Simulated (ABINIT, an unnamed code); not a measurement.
# AlOCl (Pmmn): G0W0 on several meshes in ABINIT, part 2 of 2

Aim: the GW shift of AlOCl (Pmmn) against the k mesh.

ABINIT 10.8.3; PBEsol and many-body steps on it, plane waves. Known limits of the many-body steps: not at the basis limit; coarse k mesh.

So far. Step 4 (4×4×2): The gap on the mesh goes from 5.75 eV to 8.65 eV, a correction of +2.90 eV. Step 5 (Empty states on the mesh, 4×4×1 mesh, 137 bands): On this mesh the gap is 5.750 eV.

**7. 4×4×1**

This step: G0W0 on PBEsol, plane waves, norm-conserving pseudopotentials.

Contents of run.abi:

```
acell 3*1.0 Angstrom
rprim 
  3.141440150000 0.000000000000 0.000000000000
  0.000000000000 3.619023340000 0.000000000000
  0.000000000000 0.000000000000 7.925986600000
ntypat 3
znucl 13 17 8
natom 6
typat 1 1 2 2 3 3
xred 
  0.500000000000 0.000000000000 0.896373420000
  0.000000000000 0.500000000000 0.103626580000
  0.000000000000 0.000000000000 0.685550880000
  0.500000000000 0.500000000000 0.314449120000
  0.500000000000 0.500000000000 0.951388750000
  0.000000000000 0.000000000000 0.048611250000
pp_dirpath "pseudos"
pseudos "Al.upf, Cl.upf, O.upf"
ecut 36
ngkpt 4 4 1
nshiftk 1
shiftk 0 0 0
kptopt 1
chksymbreak 0
istwfk *1
occopt 1
irdwfk 1
optdriver 4
nband 125
gwcalctyp 0
ecutsigx 36
symsigma 1
nkptgw 2
kptgw 
  0.5000000000 0.0000000000 0.0000000000
  0.0000000000 0.0000000000 0.0000000000
bdgw 
  15 18
  15 18
ecuteps 5.2
irdscr 1
ppmodel 1
indata_prefix "in"
outdata_prefix "out"
tmpdata_prefix "tmp"
```

On the command line:

```sh
OMP_NUM_THREADS=1 mpirun -n 4 abinit run.abi > log
```

Numbers of over 12 decimals in the logs are rounded to 6 here.

Log:

```text
.Version 10.8.3 of ABINIT. v10.8.2 released Aug 2026.

 Symmetries : space group Pm m n (# 59); Bravais oP (primitive ortho.)
[... echo of the input left out ...]
== DATASET  1 ==================================================================
-   mpi_nproc: 4, omp_nthreads: 1 (-1 if OMP is not activated)

--- !DatasetInfo
iteration_state: {dtset: 1, }
dimensions: {natom: 6, nkpt: 9, mband: 125, nsppol: 1, nspinor: 1, nspden: 1, mpw: 6292, }
cutoff_energies: {ecut:  36.0, pawecutdg:  -1.0, }
electrons: {nelect:   3.20000000E+01, charge:   0.00000000E+00, occopt:   1.00000000E+00, tsmear:   1.00000000E-02, }

 SIGMA: Calculation of the GW corrections

 Based on a program developped by R.W. Godby, V. Olevano, G. Onida, and L. Reining.
 Incorporated in ABINIT by V. Olevano, G.-M. Rignanese, and M. Torrent.
.Using double precision arithmetic ; gwpc =  8

[... cell and pseudopotentials left out ...]
--------------------------------------------------------------------------------

 ==== K-mesh for the wavefunctions ====
 Number of points in the irreducible wedge :     9
[... list of points left out ...]
 Together with  8 symmetry operations and time-reversal symmetry
 yields    16 points in the full Brillouin Zone.

 ==== Q-mesh for screening function ====
 Number of points in the irreducible wedge :     9
[... list of points left out ...]
 Together with  8 symmetry operations and time-reversal symmetry
 yields    16 points in the full Brillouin Zone.

 vcoul_init : cutoff-mode = AUXILIARY_FUNCTION
 q-points for optical limit:   1
     1)      0.000010    0.000020    0.000030
 setmesh: FFT mesh size selected  =    36x   40x   81
          total number of points  =       116640

 Number of electrons calculated from density =   32.0000; Expected =   32.0000
[...]
number of omega for Sigma on real axis              0
 max omega for Sigma on real axis  [eV]           0.00
 zcut for avoiding poles [eV]                     0.10

 EPSILON^-1 parameters (SCR file):
 dimension of the eps^-1 matrix on file            339
 dimension of the eps^-1 matrix used               339
 number of plane-waves for wavefunctions          6247
 number of bands                                   125
 number of q-points in IBZ                           9
 number of frequencies                               2
 number of real frequencies                          1
 number of imag frequencies                          1

 matrix elements of self-energy operator (all in [eV])

 Perturbative Calculation

--- !SelfEnergy_ee
iteration_state: {dtset: 1, }
kpoint     : [   0.500,    0.000,    0.000, ]
spin       : 1
KS_gap     :    6.924
QP_gap     :   10.116
Delta_QP_KS:    3.193
data: !SigmaeeData |
     Band     E0 <VxcDFT>   SigX SigC(E0)      Z dSigC/dE  Sig(E)    E-E0       E
       15   2.194 -14.569 -19.029   2.423   0.816  -0.225 -16.232  -1.663   0.531
       16   2.194 -14.569 -19.029   2.423   0.816  -0.225 -16.232  -1.663   0.531
       17   9.117 -11.584  -6.548  -3.222   0.843  -0.186 -10.054   1.530  10.647
[...]
--- !SelfEnergy_ee
iteration_state: {dtset: 1, }
kpoint     : [   0.000,    0.000,    0.000, ]
spin       : 1
KS_gap     :    5.982
QP_gap     :    8.654
Delta_QP_KS:    2.671
data: !SigmaeeData |
     Band     E0 <VxcDFT>   SigX SigC(E0)      Z dSigC/dE  Sig(E)    E-E0       E
[...]
17   7.944 -11.467  -6.657  -3.379   0.847  -0.181 -10.255   1.212   9.155
       18   9.101 -10.147  -4.921  -3.544   0.853  -0.172  -8.712   1.435  10.536

== END DATASET(S) ==============================================================
================================================================================

 -outvars: echo values of variables after computation  --------
           etotal      0.0000000000E+00
            nband         125
             nkpt           9
          spgroup          59
 [... the other variables as echoed above ...]

 Calculation completed.
```

This step gave:

```
G0W0 gap on the points computed              : 8.624 eV
starting gap on the mesh                     : 5.750 eV
k of the valence top                         : 0.5, 0, 0
k of the conduction bottom                   : 0, 0, 0
Z at the valence top                         : 0.816
Z at the conduction bottom                   : 0.847
least direct G0W0 gap on the computed points : 8.653 eV
```

Against G0W0 in ABINIT (4×4×2 mesh, 125 bands, screening to 141.5 eV, Godby-Needs plasmon pole), the gap moves by −0.024 eV.

**8. Empty states on the mesh, 6×6×2 mesh, 137 bands**

This step: DFT, PBEsol, plane waves, norm-conserving pseudopotentials.

run.abi, as its differences from that of step 7:

```diff
@@ -19,3 +19,3 @@
 ecut 36
-ngkpt 4 4 1
+ngkpt 6 6 2
 nshiftk 1
@@ -24,20 +24,10 @@
 chksymbreak 0
+iscf -2
+irdden 1
 istwfk *1
-occopt 1
-irdwfk 1
-optdriver 4
-nband 125
-gwcalctyp 0
-ecutsigx 36
-symsigma 1
-nkptgw 2
-kptgw 
-  0.5000000000 0.0000000000 0.0000000000
-  0.0000000000 0.0000000000 0.0000000000
-bdgw 
-  15 18
-  15 18
-ecuteps 5.2
-irdscr 1
-ppmodel 1
+nband 137
+nbdbuf 12
+tolwfr 1e-09
+nstep 60
+prtvol 0
 indata_prefix "in"
```

Log:

```text
.Version 10.8.3 of ABINIT. v10.8.2 released Aug 2026.

 Symmetries : space group Pm m n (# 59); Bravais oP (primitive ortho.)
[... echo of the input left out ...]
== DATASET  1 ==================================================================
-   mpi_nproc: 4, omp_nthreads: 1 (-1 if OMP is not activated)

--- !DatasetInfo
iteration_state: {dtset: 1, }
dimensions: {natom: 6, nkpt: 32, mband: 137, nsppol: 1, nspinor: 1, nspden: 1, mpw: 6344, }
cutoff_energies: {ecut:  36.0, pawecutdg:  -1.0, }
[...]
2.22631    2.25294    2.25471    2.26787    2.28710    2.31612    2.32931    2.33402
   2.33790    2.35412    2.36631    2.38037    2.40907    2.41214    2.42736    2.44651
   2.45113
 prteigrs : prtvol=0 or 1, do not print more k-points.

== END DATASET(S) ==============================================================
================================================================================

 -outvars: echo values of variables after computation  --------
            nband         137
             nkpt          32
          spgroup          59
 [... the other variables as echoed above ...]

 Calculation completed.
```

Hardware: 4 MPI ranks.

Numbers from this step:

* gap: 5.750 eV
* k of the valence top: 0.5, 0, 0
* k of the conduction bottom: 0, 0, 0
* least direct gap: 5.982 eV
* k points computed: 32
* lowest point of the top converged band, above the valence top: 58.8838 eV

On this mesh the gap is 5.750 eV.

**9. Screening, 6×6×2 mesh, 125 bands, screening to 141.5 eV**

This step: RPA screening on PBEsol, plane waves, norm-conserving pseudopotentials.

run.abi, as its differences from that of step 8:

```diff
@@ -24,10 +24,11 @@
 chksymbreak 0
-iscf -2
-irdden 1
 istwfk *1
-nband 137
-nbdbuf 12
-tolwfr 1e-09
-nstep 60
-prtvol 0
+occopt 1
+irdwfk 1
+optdriver 3
+nband 125
+ecuteps 5.2
+inclvkb 2
+awtr 1
+symchi 1
 indata_prefix "in"
```

Log:

```text
.Version 10.8.3 of ABINIT. v10.8.2 released Aug 2026.

 Symmetries : space group Pm m n (# 59); Bravais oP (primitive ortho.)
[... echo of the input left out ...]
== DATASET  1 ==================================================================
-   mpi_nproc: 4, omp_nthreads: 1 (-1 if OMP is not activated)

--- !DatasetInfo
iteration_state: {dtset: 1, }
dimensions: {natom: 6, nkpt: 32, mband: 125, nsppol: 1, nspinor: 1, nspden: 1, mpw: 6344, }
cutoff_energies: {ecut:  36.0, pawecutdg:  -1.0, }
[...]
--------------------------------------------------------------------------------
[... chi0 elements left out ...]
 For q-point:  0.000010 0.000020 0.000030
  dielectric constant =   2.8140
  dielectric constant without local fields =   3.2874

  Average fulfillment of the sum rule on Im[epsilon] for q-point    1 :     68.00  [%]
[... wings left out ...]
  q-point number  2        q = ( 0.166667, 0.000000, 0.000000) [r.l.u.]
--------------------------------------------------------------------------------
[... chi0 elements left out ...]
  Average fulfillment of the sum rule on Im[epsilon] for q-point    2 :     75.69  [%]

 [... 30 further q-points ...]
```

This step gave:

| Item | Value |
| --- | --- |
| ε∞ with local fields, on this mesh, along the program's q direction | 2.814 |
| the same without local fields | 3.287 |
| plasma frequency | 22.13 eV |
| plane waves in the screening matrix | 339 |

**10. 6×6×2**

This step: G0W0 on PBEsol, plane waves, norm-conserving pseudopotentials.

run.abi, as its differences from that of step 9:

```diff
@@ -27,8 +27,17 @@
 irdwfk 1
-optdriver 3
+optdriver 4
 nband 125
+gwcalctyp 0
+ecutsigx 36
+symsigma 1
+nkptgw 2
+kptgw 
+  0.5000000000 0.0000000000 0.0000000000
+  0.0000000000 0.0000000000 0.0000000000
+bdgw 
+  15 18
+  15 18
 ecuteps 5.2
-inclvkb 2
-awtr 1
-symchi 1
+irdscr 1
+ppmodel 1
 indata_prefix "in"
```

Log:

```text
.Version 10.8.3 of ABINIT. v10.8.2 released Aug 2026.

 Symmetries : space group Pm m n (# 59); Bravais oP (primitive ortho.)
[... echo of the input left out ...]
== DATASET  1 ==================================================================
-   mpi_nproc: 4, omp_nthreads: 1 (-1 if OMP is not activated)

--- !DatasetInfo
iteration_state: {dtset: 1, }
dimensions: {natom: 6, nkpt: 32, mband: 125, nsppol: 1, nspinor: 1, nspden: 1, mpw: 6344, }
cutoff_energies: {ecut:  36.0, pawecutdg:  -1.0, }
[...]
Band     E0 <VxcDFT>   SigX SigC(E0)      Z dSigC/dE  Sig(E)    E-E0       E
[...]
17   7.944 -11.469  -6.763  -3.346   0.847  -0.181 -10.318   1.151   9.095
       18   9.101 -10.151  -4.955  -3.559   0.853  -0.173  -8.755   1.396  10.497

== END DATASET(S) ==============================================================
================================================================================

 -outvars: echo values of variables after computation  --------
           etotal      0.0000000000E+00
            nband         125
             nkpt          32
          spgroup          59
 [... the other variables as echoed above ...]

 Calculation completed.
```

Hardware: 4 MPI ranks.

Numbers from this step:

| Quantity | Value |
| --- | --- |
| G0W0 gap on the points computed | 8.655 eV |
| starting gap on the mesh | 5.750 eV |
| k of the valence top | 0.5, 0, 0 |
| k of the conduction bottom | 0, 0, 0 |
| least direct G0W0 gap on the computed points | 8.665 eV |

Against G0W0 in ABINIT (4×4×2 mesh, 125 bands, screening to 141.5 eV, Godby-Needs plasmon pole), the gap moves by +0.007 eV.

**11. Side by side**

```
  run   mesh  bands  screening cutoff (eV)  DFT gap (eV)  gap on the mesh (eV)  direct (eV)  ε∞ used
4×4×2  4×4×2    125                  141.5         5.750                 8.648        8.677     2.85
4×4×1  4×4×1    125                  141.5         5.750                 8.624        8.653     2.87
6×6×2  6×6×2    125                  141.5         5.750                 8.655        8.665     2.81
```

**12. Summary of results**

```json
{
 "4×4×2": "8.648 eV",
 "4×4×1": "8.624 eV",
 "6×6×2": "8.655 eV",
 "known limits": "not at the basis limit; coarse k mesh"
}
```

**Reading.** 4×4×1: −0.024 eV against 4×4×2. 6×6×2: +0.007 eV against 4×4×2. Bands and cutoff are finite, so the gap is not at the basis limit. The miss can reach some tenths of an eV and take either sign; the mesh is an error of its own. In the G0W0 runs levels were corrected at 2 k points alone, so a gap called «on the mesh» is the least over those, and an edge elsewhere would be missed. The 4×4×2 mesh is coarse for this cell, which bears on the long-range parts of exchange and screening.

[Paths, hosts, dates, memory and timing lines, banners, echoed tables and standing remarks are left out of the program output.]

[Logs are printed without paths, hosts, clocks, repeated set-up lines and the standing remarks that a program may print on its own settings, such as how far it seeks lower states.]

[Runs of the session that timed out or met a known fault of the program may be left out.]

[Hosts, paths, dates, database ids (printed as entryN), source tags and the programs' standing remarks are cut or masked in the printed files.]

[G0W0 gaps are taken among the corrected bands and points alone; a level outside them can change the order at an edge.]

[Where the unnamed code stands beside ABINIT at settings called matched, ABINIT's density can come from a denser mesh and the files from another edition; pairs whose starting gaps differed by over 0.03 eV were left out, so agreement reads better than it is.]
